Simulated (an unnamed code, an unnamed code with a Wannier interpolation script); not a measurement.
Planning a run of the unnamed code on ThSeO (P4/nmm). The input:

```yaml
crystal:
  lattice:
    - [4.038, 0.0, 0.0]
    - [0.0, 4.038, 0.0]
    - [0.0, 0.0, 7.03]
  atoms:
    - { symbol: Th, position: [0.0, 0.5, 0.18] }
    - { symbol: Th, position: [0.5, 0.0, 0.82] }
    - { symbol: Se, position: [0.0, 0.5, 0.63] }
    - { symbol: Se, position: [0.5, 0.0, 0.37] }
    - { symbol: O, position: [0.0, 0.0, 0.0] }
    - { symbol: O, position: [0.5, 0.5, 0.0] }
kpoints:
  mp_grid: { grid: [4, 4, 2] }
  band_path:
    path:
      - [[0.0, 0.0, 0.0], [0.0, 0.5, 0.0], [0.5, 0.5, 0.0], [0.0, 0.0, 0.0], [0.0, 0.0, 0.5], [0.0, 0.5, 0.5], [0.5, 0.5, 0.5], [0.0, 0.0, 0.5]]
      - [[0.0, 0.5, 0.0], [0.0, 0.5, 0.5]]
      - [[0.5, 0.5, 0.0], [0.5, 0.5, 0.5]]
    npoints: 10
hamiltonian:
  xc: lda
scf:
  occupations: { method: fermi_dirac, width: 0.02 }
  n_extra_bands: 12
magnetization:
  noncollinear: true
  spin_orbit: true
output:
  eigenvalues: true
```

```sh
dft run input.yaml --threads 16 --pin off --max-ram 27648MiB --backend cpu --events-out ev --progress --plain --runs-dir out
```

Question: How long will it take on 16 threads of Arm Neoverse N1, shared host, and how much memory?

It took 24 s; on shared hardware allow 12 s to 47 s. Peak host memory was 2.7 GiB. The sizes that set the cost: 2255 plane waves a state, 12 irreducible k points and 8 SCF cycles.

[Paths, hosts, dates, memory and timing lines, banners, echoed tables and standing remarks are left out of the program output.]

[Logs are printed without paths, hosts, clocks, repeated set-up lines and the standing remarks that a program may print on its own settings, such as how far it seeks lower states.]

[Runs of the session that timed out or met a known fault of the program may be left out.]

[Hosts, paths, dates, database ids (printed as entryN), source tags and the programs' standing remarks are cut or masked in the printed files.]
